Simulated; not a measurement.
# Magnetic state of VCl2O from several starts

Wanted: the moments of VCl2O and the energy of each order that was tried.

Calculated with an electronic-structure code; PBEsol with U = 4.16 eV on V d; plane-wave spin-polarised DFT, collinear, default PAW files, self-consistent single point.

## 1. Set-up

It takes space group Imm2 (No. 44, orthorhombic). The conventional cell has a = 3.503 Å, b = 13.173 Å, c = 3.740 Å, α = 90.00°, β = 90.00°, γ = 90.00°. V has 2 O at 1.69 to 2.05 Å and 4 Cl at 2.42 Å nearest. Cl has 2 V at 2.42 Å nearest. Nearest to O lie 2 V at 1.69 to 2.05 Å. Farther neighbours and most contacts between anions are not listed.

Structure file:

```cif
data_structure
_symmetry_space_group_name_H-M 'Imm2'
_symmetry_Int_Tables_number 44
_cell_length_a 3.5031
_cell_length_b 13.1728
_cell_length_c 3.7396
_cell_angle_alpha 90.000
_cell_angle_beta 90.000
_cell_angle_gamma 90.000
_cell_volume 172.56
loop_
_atom_site_label
_atom_site_type_symbol
_atom_site_symmetry_multiplicity
_atom_site_Wyckoff_symbol
_atom_site_fract_x
_atom_site_fract_y
_atom_site_fract_z
_atom_site_occupancy
V1 V 2 a 0.00000 0.00000 0.93800 1
Cl1 Cl 4 d 0.00000 0.37437 0.49545 1
O1 O 2 a 0.00000 0.00000 0.48641 1
```

## 2. Run 1 (ferro +)

The first start has every moment pointing the same way.

input.yaml reads:

```yaml
crystal:
  lattice:
    - [-1.7515300293, 6.5864091729, 1.8697850539]
    - [1.7515300293, -6.5864091729, 1.8697850539]
    - [1.7515300293, 6.5864091729, -1.8697850539]
  atoms:
    - { symbol: V, position: [0.93799675, 0.93799675, 0.0], spin: 2.0 }
    - { symbol: Cl, position: [0.86982775, 0.495453, 0.37437475] }
    - { symbol: Cl, position: [0.12107825, 0.495453, 0.62562525] }
    - { symbol: O, position: [0.486412, 0.486412, 0.0] }
magnetization:
  spin_polarized: true
kpoints:
  mp_grid: { grid: [10, 10, 10] }
hamiltonian:
  xc: pbesol
  hubbard: { sites: [{ species: V, l: d, u_eff: 4.16 }] }
scf:
  occupations: { method: fermi_dirac, width: 0.02 }
checkpoint:
  write: ground.run
  compress: false
  write_wavefunctions: false
  write_every: 100000
output:
  write_density: true
  write_potential: true
  elf: true
  volumetric_format: npy
```

The run is started by

```console
$ dft run input.yaml --threads 2 --pin off --max-ram 5120MiB --backend cpu --events-out ev --progress --plain --runs-dir out
```

Numbers of over 12 decimals in the logs are rounded to 6 here.

Output:

```text
basis.fft_grid_basis auto: the FFT boxes are laid along the combinations [[1, 1, 0], [0, 1, 0], [0, 1, 1]] of the cell's own vectors, 3.740, 7.067 and 3.503 Å long. The dense box has 25×48×24 points. Along the cell's own vectors, as sized, it would have 48×48×48, 3.84 times as many. Of the 4 symmetry operations that the crystal satisfies within crystal.symmetry.tolerance (time reversal apart; of a slab, those that ke [...]
V: projections on atomic orbitals take those of the free atom [Ne] 3s2 3p6 3d3 4s2, of charge +0.00 (hamiltonian.pseudopotentials.projection_atoms); the dataset's partial waves leave at most 5.8e-7 of an orbital's norm unspanned inside its sphere
Cl: projections on atomic orbitals take those of the free atom [Ne] 3s2 3p5, of charge +0.00 (hamiltonian.pseudopotentials.projection_atoms); the dataset's partial waves leave at most 2.1e-7 of an orbital's norm unspanned inside its sphere
O: projections on atomic orbitals take those of the free atom [He] 2s2 2p4, of charge +0.00 (hamiltonian.pseudopotentials.projection_atoms); the dataset's partial waves leave at most 1.9e-8 of an orbital's norm unspanned inside its sphere
Engine: dft, aarch64-unknown-linux-gnu
Pseudopotentials: kind: paw
Pseudopotential: V, paw, valence charge 13, recommended cutoff 420 eV (normal), V.paw
Pseudopotential: Cl, paw, valence charge 7, recommended cutoff 420 eV (normal), Cl.paw
Pseudopotential: O, paw, valence charge 6, recommended cutoff 420 eV (normal), O.paw
Functional definition: PBEsol
  exchange = pbesol_x
  correlation = pbesol_c
Crystal: 4 atoms, lattice volume = 86.282 Å³
Basis set: ecut = 420 eV, 1693 PW (Γ), FFT grids on a1+a2, a2, a2+a3
Bands: 22, of which v1, the nominal top of the filled ones, is band 17 counted from 1 (16 counted from 0)
Symmetry: 4 space group operations
Space group: Imm2 (ITA 44), of the structure as read, at distance tolerance 4.4e-5 Å
Magnetic group: BNS 44.229 (UNI 327), of the structure as read, at distance tolerance 4.4e-5 Å
k-points: 171 of 1000 (time reversal used)
Non-local potential: V, projectors of the file, l = 0: 3, l = 1: 2, l = 2: 3, l = 3: 1
Non-local potential: Cl, projectors of the file, l = 0: 2, l = 1: 2, l = 2: 2
Non-local potential: O, projectors of the file, l = 0: 2, l = 1: 2, l = 2: 1
PAW form: soft (Blöchl's): semilocal exchange-correlation on the pseudo side does not see the compensation charge
PAW frozen core: V, regenerated for the run's functional, and the local potential with it (the file was generated under x = pbe(κ = 0.804, μ = 0.219515), c = pbe(β = 0.066725))
PAW frozen core: Cl, regenerated for the run's functional, and the local potential with it (the file was generated under x = pbe(κ = 0.804, μ = 0.219515), c = pbe(β = 0.066725))
PAW frozen core: O, regenerated for the run's functional, and the local potential with it (the file was generated under x = pbe(κ = 0.804, μ = 0.219515), c = pbe(β = 0.066725))
PAW one-centre angular grid: V, 590 points (default); XC on 64 Gauss nodes
PAW one-centre angular grid: Cl, 110 points (default); XC on 64 Gauss nodes
PAW one-centre angular grid: O, 110 points (default); XC on 64 Gauss nodes
Initial density: superposition of atomic densities (chi_scale 0.1, normalization cell, long waves kept (reshape's long-wave potential 0.11 eV rms))
Starting moments: Σ|m| = 2 μB on 1 of 4 sites
Initial wavefunctions: pseudopotential atomic-orbital guess
Functional: x = pbesol(κ = 0.804, μ = 0.123457), c = pbesol(β = 0.046)
SCF iter   1: F=—  HF=-5568.002067 eV  |F-HF|=—  |Δ(HF+E_count)|=         —  Δρ=4.83e-2 (↑4.83e-2 ↓3.72e-2)  dr2=7.98e0  dr2_m=4.57e-1  M=1.000 μB ∫|m|=2.901 μB  β_m=0.30  ethr=3.10e-3  ⟨swp⟩=6.4  Hψ=35812  notcnv=0
preconditioner: auto → Resta (q_TF=auto, 2.324 Å⁻¹)  ε∞=5.8  [insulator: Δε(μ)=0.212 eV  Ē_g=9.120 eV  σ=0.020 eV  W_gap=0.99  n_scr=20 (ndim 8)  ℏωp=20.0 eV  f_vac=0.152  D(μ)=0.01/eV (n_scr^D=0)  ε∞_Penn≈5.8]
spin=Collinear: Resta preconditioning applied to the charge; magnetization (m = ρ↑ − ρ↓) channel mixes plain (no charge-response kernel on spin).
SCF iter   2: F=—  HF=-5567.686547 eV  |F-HF|=—  |Δ(HF+E_count)|=   3.16e-1  Δρ=3.78e-2 (↑3.78e-2 ↓2.23e-2)  dr2=1.28e0  dr2_m=4.19e-1  M=1.000 μB ∫|m|=2.166 μB  β_m=0.30  ethr=3.10e-3  ⟨swp⟩=3.1  Hψ=18627  notcnv=0  defer=283
SCF iter   3: F=—  HF=-5567.821661 eV  |F-HF|=—  |Δ(HF+E_count)|=   1.35e-1  Δρ=2.27e-2 (↑2.27e-2 ↓1.49e-2)  dr2=3.98e-1  dr2_m=1.94e-1  M=1.000 μB ∫|m|=2.242 μB  β_m=0.30  ethr=3.10e-3  ⟨swp⟩=2.4  Hψ=12596  notcnv=0  defer=283
SCF iter   4: F=—  HF=-5567.898145 eV  |F-HF|=—  |Δ(HF+E_count)|=   7.65e-2  Δρ=1.34e-2 (↑1.34e-2 ↓1.12e-2)  dr2=8.24e-2  dr2_m=1.03e-1  M=1.000 μB ∫|m|=2.209 μB  β_m=0.30  ethr=1.21e-3  ⟨swp⟩=2.8  Hψ=16216  notcnv=0  defer=339
SCF iter   5: F=—  HF=-5567.978995 eV  |F-HF|=—  |Δ(HF+E_count)|=   8.08e-2  Δρ=1.04e-2 (↑1.04e-2 ↓8.84e-3)  dr2=2.65e-2  dr2_m=6.80e-2  M=1.000 μB ∫|m|=2.104 μB  β_m=0.30  ethr=2.50e-4  ⟨swp⟩=2.2  Hψ=11860  notcnv=0  defer=339
SCF iter   6: F=—  HF=-5568.034504 eV  |F-HF|=—  |Δ(HF+E_count)|=   5.55e-2  Δρ=7.89e-3 (↑5.82e-3 ↓7.89e-3)  dr2=2.22e-2  dr2_m=3.34e-2  M=1.000 μB ∫|m|=2.103 μB  β_m=1.00  ethr=8.04e-5  ⟨swp⟩=2.3  Hψ=13080  notcnv=0  defer=339
SCF iter   7: F=—  HF=-5568.066159 eV  |F-HF|=—  |Δ(HF+E_count)|=   3.17e-2  Δρ=1.93e-3 (↑1.93e-3 ↓1.37e-3)  dr2=1.20e-3  dr2_m=1.92e-3  M=1.000 μB ∫|m|=2.034 μB  β_m=0.30  ethr=6.73e-5  ⟨swp⟩=2.6  Hψ=15190  notcnv=0  defer=342
SCF iter   8: F=—  HF=-5568.082378 eV  |F-HF|=—  |Δ(HF+E_count)|=   1.62e-2  Δρ=2.08e-3 (↑1.01e-3 ↓2.08e-3)  dr2=1.39e-3  dr2_m=1.85e-3  M=1.000 μB ∫|m|=2.006 μB  β_m=0.30  ethr=3.62e-6  ⟨swp⟩=2.0  Hψ=14479  notcnv=0  defer=342
Mixer restart at iter 8: flushing history
spin-set hold released at iteration 8 (site moments contracting): the magnetisation degrees of freedom join the quasi-Newton model from the next iteration; the mixer history was flushed
SCF iter   9: F=—  HF=-5568.091162 eV  |F-HF|=—  |Δ(HF+E_count)|=   8.78e-3  Δρ=2.62e-3 (↑2.62e-3 ↓1.51e-3)  dr2=1.44e-3  dr2_m=3.33e-3  M=1.000 μB ∫|m|=1.958 μB  β_m=0.65  ethr=3.62e-6  ⟨swp⟩=2.0  Hψ=11003  notcnv=0  defer=342
SCF iter  10: F=—  HF=-5568.102273 eV  |F-HF|=—  |Δ(HF+E_count)|=   1.11e-2  Δρ=2.12e-3 (↑1.69e-3 ↓2.12e-3)  dr2=3.06e-4  dr2_m=2.80e-3  M=1.000 μB ∫|m|=1.896 μB  β_m=0.82  ethr=3.62e-6  ⟨swp⟩=2.1  Hψ=14287  notcnv=0  defer=342
SCF iter  11: F=—  HF=-5568.110525 eV  |F-HF|=—  |Δ(HF+E_count)|=   8.25e-3  Δρ=2.32e-3 (↑2.32e-3 ↓5.81e-4)  dr2=3.39e-3  dr2_m=1.49e-3  M=1.000 μB ∫|m|=1.758 μB  β_m=0.91  ethr=9.27e-7  ⟨swp⟩=2.6  Hψ=16262  notcnv=0  defer=342
SCF iter  12: F=—  HF=-5568.111627 eV  |F-HF|=—  |Δ(HF+E_count)|=   1.10e-3  Δρ=9.46e-4 (↑6.33e-4 ↓9.46e-4)  dr2=1.16e-3  dr2_m=2.15e-4  M=1.000 μB ∫|m|=1.710 μB  β_m=0.82  ethr=9.27e-7  ⟨swp⟩=2.9  Hψ=17403  notcnv=0  defer=342
SCF iter  13: F=—  HF=-5568.111678 eV  |F-HF|=—  |Δ(HF+E_count)|=   5.09e-5  Δρ=2.43e-4 (↑2.43e-4 ↓1.56e-4)  dr2=2.14e-5  dr2_m=2.94e-5  M=1.000 μB ∫|m|=1.678 μB  β_m=0.91  ethr=9.27e-7  ⟨swp⟩=2.0  Hψ=14779  notcnv=0  defer=342
SCF iter  14: F=—  HF=-5568.111743 eV  |F-HF|=—  |Δ(HF+E_count)|=   6.43e-5  Δρ=1.24e-4 (↑1.24e-4 ↓8.15e-5)  dr2=3.15e-5  dr2_m=2.24e-6  M=1.000 μB ∫|m|=1.663 μB  β_m=0.96  ethr=6.49e-8  ⟨swp⟩=2.0  Hψ=12669  notcnv=0  defer=342
SCF iter  15: F=—  HF=-5568.111743 eV  |F-HF|=—  |Δ(HF+E_count)|=   4.26e-7  Δρ=1.76e-5 (↑1.76e-5 ↓9.29e-6)  dr2=2.97e-7  dr2_m=8.61e-8  M=1.000 μB ∫|m|=1.664 μB  β_m=0.98  ethr=6.49e-8  ⟨swp⟩=2.6  Hψ=11933  notcnv=0  defer=342
SCF iter  16: F=—  HF=-5568.111743 eV  |F-HF|=—  |Δ(HF+E_count)|=   2.34e-7  Δρ=5.93e-6 (↑5.93e-6 ↓4.84e-6)  dr2=1.17e-7  dr2_m=1.82e-9  M=1.000 μB ∫|m|=1.663 μB  β_m=0.99  ethr=3.03e-10  ⟨swp⟩=9.4  Hψ=27249  notcnv=0
SCF iter  17: F=-5568.111743 eV  HF=-5568.111743 eV  |F-HF|=1.85e-8  |Δ(HF+E_count)|=   3.58e-9  Δρ=3.17e-6 (↑3.17e-6 ↓1.35e-6)  dr2=1.94e-8  dr2_m=8.11e-10  M=1.000 μB ∫|m|=1.663 μB  ethr=3.03e-10  ⟨swp⟩=2.0  Hψ=13683  notcnv=0
SCF 1 converged in 17 iterations: F = -5568.111743 eV  dr2 = 1.94e-8
  greatest PAW one-centre occupation: 1.000 electrons in one spin orbital (limit 2), on the V atom at site 0 (counted from 0), in its partial waves of l = 0
SCF converged after 17 iterations
Magnetization: 1.0000 μB (17.0000 up, 16.0000 down)
Absolute magnetization: 1.6631 μB (∫|ρ↑−ρ↓|, with the PAW one-centre terms)
Spin contamination: 0.0606 ħ² per cell (⟨S²⟩ above its minimum at these occupations)
Per-site moments (μB) at R_I (Å): [(0.854305, 0.696602), (-0.042699, 0.997919), (-0.042699, 0.997919), (-0.184336, 0.696602)]
Free energy (F): -5568.111743 eV
Harris-Foulkes:  -5568.111743 eV  (|F-HF|=1.85e-8)
Internal energy: -5568.111743 eV  (E = F + TS)
E sigma→0 (E₀):  -5568.111743 eV
Fermi energy:    2.988915 eV
--- Per-component energies (eV) ---
  E_band       = -409.059508
  E_kinetic    = 824.998247
  E_local      = -3478.243341  (includes V_loc(G=0)·N_el)
  E_nonlocal   = 58.656935
  E_hartree    = 1452.336780
  E_xc         = -411.158099
  E_vxc        = -496.833301  (∫ρ·V_xc dr)
  E_hubbard    = 3.403558  (on-site DFT+U / exact-exchange correction)
  E_vhub       = -0.023990  (the Hubbard potential's part of the band-sum identity)
  E_paw        = -2519.140365  (= ΣΔE_a)
  E_vpaw       = -222.284005  (= ΣTr[D̂ρ^β])
  E_aug_tail   = 0.002889  (compensation charges beyond the density's cutoff)
  E_ewald      = -1499.310177
  E_core_change = 0.341831  (= ΣΔE_core)
  E_smearing   = -0.000000  (= −TS)
  E_closure    = -0.000000  (closes the sum)
  Σ components = -5568.111743   (vs F -5568.111743, Δ=0.00e0)
--- Band table (eV; the first three rows and the last of 342) ---
  k-point 0 ↑: bands = [... 13 lower, 1.2673, 1.6269, 1.7315, 2.0049, 3.9182, 4.2847, 5.3272, 5.5769, ... 1 higher]
  k-point 1 ↑: bands = [... 13 lower, 1.2889, 1.5971, 1.7675, 1.9871, 3.9294, 4.2567, 5.3804, 5.5039, ... 1 higher]
  k-point 2 ↑: bands = [... 13 lower, 1.3135, 1.5185, 1.8034, 1.9232, 4.0060, 4.1819, 5.3935, 5.4580, ... 1 higher]
  k-point 170 ↓: bands = [... 13 lower, 1.5771, 1.6056, 1.8408, 5.1554, 5.4297, 5.7091, 6.3326, 6.5560, ... 1 higher]
Occupation matrices written to <dir>
```

The job ended after 67 s (2 threads of Arm Neoverse V1, shared host; peak memory 0.81 GiB; 2.2 min of CPU time).

Reading the cycles: dr2 is the Hartree energy of the density residual (eV), the measure of convergence; HF is the Harris–Foulkes estimate of the energy, which meets the free energy F at convergence.

Site moment by atom:

```tsv
atom	site moment (μB)
V1	0.854
Cl2	-0.043
Cl3	-0.043
O4	-0.184
```

The run ends ferromagnetic, with moments up to 0.854 μB.

Spin density in the bc plane of the conventional cell at fractional x = 0.000, with atoms of V and Cl and O within 0.2 Å of it.

Ten even steps from '0' (-0.3 e/Å³) to '9' (1.4 e/Å³), each cell a mean:
```
9742111111111111111111111111111111268
4321111111111111111111111111111111233
1111111111111111111111111111111111111
1111111111111111111111111111111111111
0011111111111111111111111111111111110
0011111111111111111111111111111111110
1111111111111111111111111111111111111
1111111111111111111111111111111111111
1111111111111111111111111111111111111
5431111111111111111111111111111111245
```
Columns run along b (13.2 Å), rows up along c (3.7 Å), edges of the conventional cell, whose origin can differ from the input's. Atoms in or near the plane, at fractional coordinates: V at (0.00, 0.94), Cl at (0.37, 0.50), Cl at (0.63, 0.50), O at (0.00, 0.49).

Valence density in the bc plane of the conventional cell at fractional x = 0.000, with atoms of V and Cl and O within 0.2 Å of it. It is the smooth field of the valence electrons, not physical close to the nuclei.

Ten steps, logarithmic in the rise over the least value, from '0' (0 e/Å³) to '9' (15 e/Å³), each cell a mean:
```
9851100000000000000000000000000001379
8631000000001111000001121100000001258
5421000000013443210012343210000000135
6521000000134554311124555320000000246
8631000000135435421135435420000000257
8631000000135445421134545420000000257
5420000000124554311123454310000000135
3210000000012332110012332100000000123
5421000000000111000000111000000000135
9741100000000000000000000000000001268
```
Columns run along b (13.2 Å), rows up along c (3.7 Å), edges of the conventional cell, whose origin can differ from the input's. Atoms in or near the plane, at fractional coordinates: V at (0.00, 0.94), Cl at (0.37, 0.50), Cl at (0.63, 0.50), O at (0.00, 0.49).

ELF in the bc plane of the conventional cell at fractional x = 0.000, with atoms of V and Cl and O within 0.2 Å of it. It is the smooth field of the valence electrons, not physical close to the nuclei.

Ten even steps from '0' (0.00) to '9' (0.89), each cell a mean:
```
8851100000001111000000111100000001378
7631000000147775200014677630000000147
4321000001489998620147999962000000124
7762000002699989841268999984000001477
5884000003799658851378658995100002687
6873000003799768851378768985100001587
8851000002699999741268999984000000378
4310000000479997520136899852000000123
5310000000134543100002455420000000024
8731000000000000000000000000000001258
```
Columns run along b (13.2 Å), rows up along c (3.7 Å), edges of the conventional cell, whose origin can differ from the input's. Atoms in or near the plane, at fractional coordinates: V at (0.00, 0.94), Cl at (0.37, 0.50), Cl at (0.63, 0.50), O at (0.00, 0.49).

## 3. Start 2: antiferro q=(0,1/2,0) +−

Wavevectors q are in fractions of the reciprocal vectors of the first cell as typed.

Opposed moments come next; the k mesh has the same density, so that energies compare.

To compare like with like, the orbital state of the lowest run so far is carried over.

The cell is doubled to 8 atoms to hold this order.

input.yaml reads:

```yaml
crystal:
  lattice:
    - [-1.7515300293, 6.5864091729, 1.8697850539]
    - [3.5030600586, -13.1728183458, 3.7395701078]
    - [1.7515300293, 6.5864091729, -1.8697850539]
  atoms:
    - { symbol: V, position: [0.93799675, 0.468998375, 0.0], spin: 2.0 }
    - { symbol: V, position: [0.93799675, 0.968998375, 0.0], spin: -2.0 }
    - { symbol: Cl, position: [0.86982775, 0.2477265, 0.37437475] }
    - { symbol: Cl, position: [0.86982775, 0.7477265, 0.37437475] }
    - { symbol: Cl, position: [0.12107825, 0.2477265, 0.62562525] }
    - { symbol: Cl, position: [0.12107825, 0.7477265, 0.62562525] }
    - { symbol: O, position: [0.486412, 0.243206, 0.0] }
    - { symbol: O, position: [0.486412, 0.743206, 0.0] }
magnetization:
  spin_polarized: true
kpoints:
  mp_grid: { grid: [10, 5, 10] }
hamiltonian:
  xc: pbesol
  hubbard:
    occupation_matrices:
      a0_more:
        matrix:
          - [0.3712, 0.0, 0.0, 0.0065, 0.0]
          - [0.0, 0.3252, 0.0, 0.0, 0.0]
          - [0.0, 0.0, 0.3129, 0.0, 0.0]
          - [0.0065, 0.0, 0.0, 0.993, 0.0]
          - [0.0, 0.0, 0.0, 0.0, 0.3047]
      a0_less:
        matrix:
          - [0.3068, 0.0, 0.0, -0.0067, 0.0]
          - [0.0, 0.1908, 0.0, 0.0, 0.0]
          - [0.0, 0.0, 0.1875, 0.0, 0.0]
          - [-0.0067, 0.0, 0.0, 0.0487, 0.0]
          - [0.0, 0.0, 0.0, 0.0, 0.2432]
    sites:
      - { site: 0, l: d, u_eff: 4.16, starting_ns: [{ spin: up, occupation_matrix: a0_more }, { spin: down, occupation_matrix: a0_less }] }
      - { site: 1, l: d, u_eff: 4.16, starting_ns: [{ spin: up, occupation_matrix: a0_less }, { spin: down, occupation_matrix: a0_more }] }
scf:
  occupations: { method: fermi_dirac, width: 0.02 }
  lower_state_search: "off"
checkpoint:
  write: ground.run
  compress: false
  write_wavefunctions: false
  write_every: 100000
```

Output:

```text
[...]
Crystal: 8 atoms, lattice volume = 172.563 Å³
Basis set: ecut = 420 eV, 3395 PW (Γ), FFT grids on a1+a2+a3, −a1+a3, a3
Bands: 43, of which v1, the nominal top of the filled ones, is band 33 counted from 1 (32 counted from 0)
Symmetry: 2 space group operations
[...]
k-points: 141 of 500 (time reversal used)
[...]
Starting moments: Σ|m| = 4 μB on 2 of 8 sites
Starting magnetic order: antiferromagnet; a translation exchanges its spin sublattices: spin-degenerate at every k-point
[...]
SCF iter   1: F=—  HF=-11136.962857 eV  |F-HF|=—  |Δ(HF+E_count)|=         —  Δρ=3.87e-2 (↑3.87e-2 ↓3.87e-2)  dr2=1.08e1  dr2_m=9.73e-1  M=0.000 μB ∫|m|=3.881 μB  β_m=0.30  ethr=3.10e-3  ⟨swp⟩=6.7  Hψ=24335  notcnv=0
[...]
SCF iter  16: F=-11136.206492 eV  HF=-11136.206492 eV  |F-HF|=2.74e-9  |Δ(HF+E_count)|=   8.80e-8  Δρ=1.27e-6 (↑1.27e-6 ↓1.27e-6)  dr2=5.58e-9  dr2_m=1.29e-9  M=0.000 μB ∫|m|=3.041 μB  ethr=1.52e-10  ⟨swp⟩=2.5  Hψ=11424  notcnv=0
SCF 1 converged in 16 iterations: F = -11136.206492 eV  dr2 = 5.58e-9
[...]
SCF converged after 16 iterations
Magnetization: 0.0000 μB (33.0000 up, 33.0000 down)
Absolute magnetization: 3.0389 μB (∫|ρ↑−ρ↓|, with the PAW one-centre terms)
[...]
Per-site moments (μB) at R_I (Å): [(0.814630, 0.696602), (-0.814630, 0.696602), (-3.4479975970130355e-5, 0.997919), (3.447997597017283e-5, 0.997919), (-3.447997597019412e-5, 0.997919), (3.4479975970201364e-5, 0.997919), (-0.134528, 0.696602), (0.134528, 0.696602)]
Free energy (F): -11136.206492 eV
[...]
Internal energy: -11136.206492 eV  (E = F + TS)
E sigma→0 (E₀):  -11136.206492 eV
Fermi energy:    3.174725 eV
[...]
--- Specified on-site occupations, and those of the state reported ---
  electrons in the specified blocks: 6.5680 specified, 6.5630 found
  site 0 (l=d) ↑: largest change of an orbital's occupation 0.0157; electrons 2.3070 specified, 2.2722 found; spectral distance 0.0193
  site 1 (l=d) ↓: largest change of an orbital's occupation 0.0157; electrons 2.3070 specified, 2.2722 found; spectral distance 0.0193
[...]
Occupation matrices written to <dir>
```

The job ended after 93 s (2 threads; peak memory 1.6 GiB; 3.1 min of CPU time).

Site moment by atom:

```tsv
atom	site moment (μB)
V1	0.815
V2	-0.815
Cl3	0.000
Cl4	0.000
Cl5	0.000
Cl6	0.000
O7	-0.135
O8	0.135
```

The run ends antiferromagnetic, with moments up to 0.815 μB, 2.12 meV an atom above the first run in free energy.

(Continued in part 2 of 2.)

[Logs and program files are shortened in this print: banners, set-up blocks, solver, clock and traceback lines can be left out without a mark of their own.]

[Logs are printed without paths, hosts, clocks, repeated set-up lines and the standing remarks that a program may print on its own settings, such as how far it seeks lower states.]

[Hosts, paths, dates, database ids (printed as entryN), source tags and the programs' standing remarks are cut or masked in the printed files.]

[Where a cell is said to come from a database of computed structures, the database is the Materials Project.]
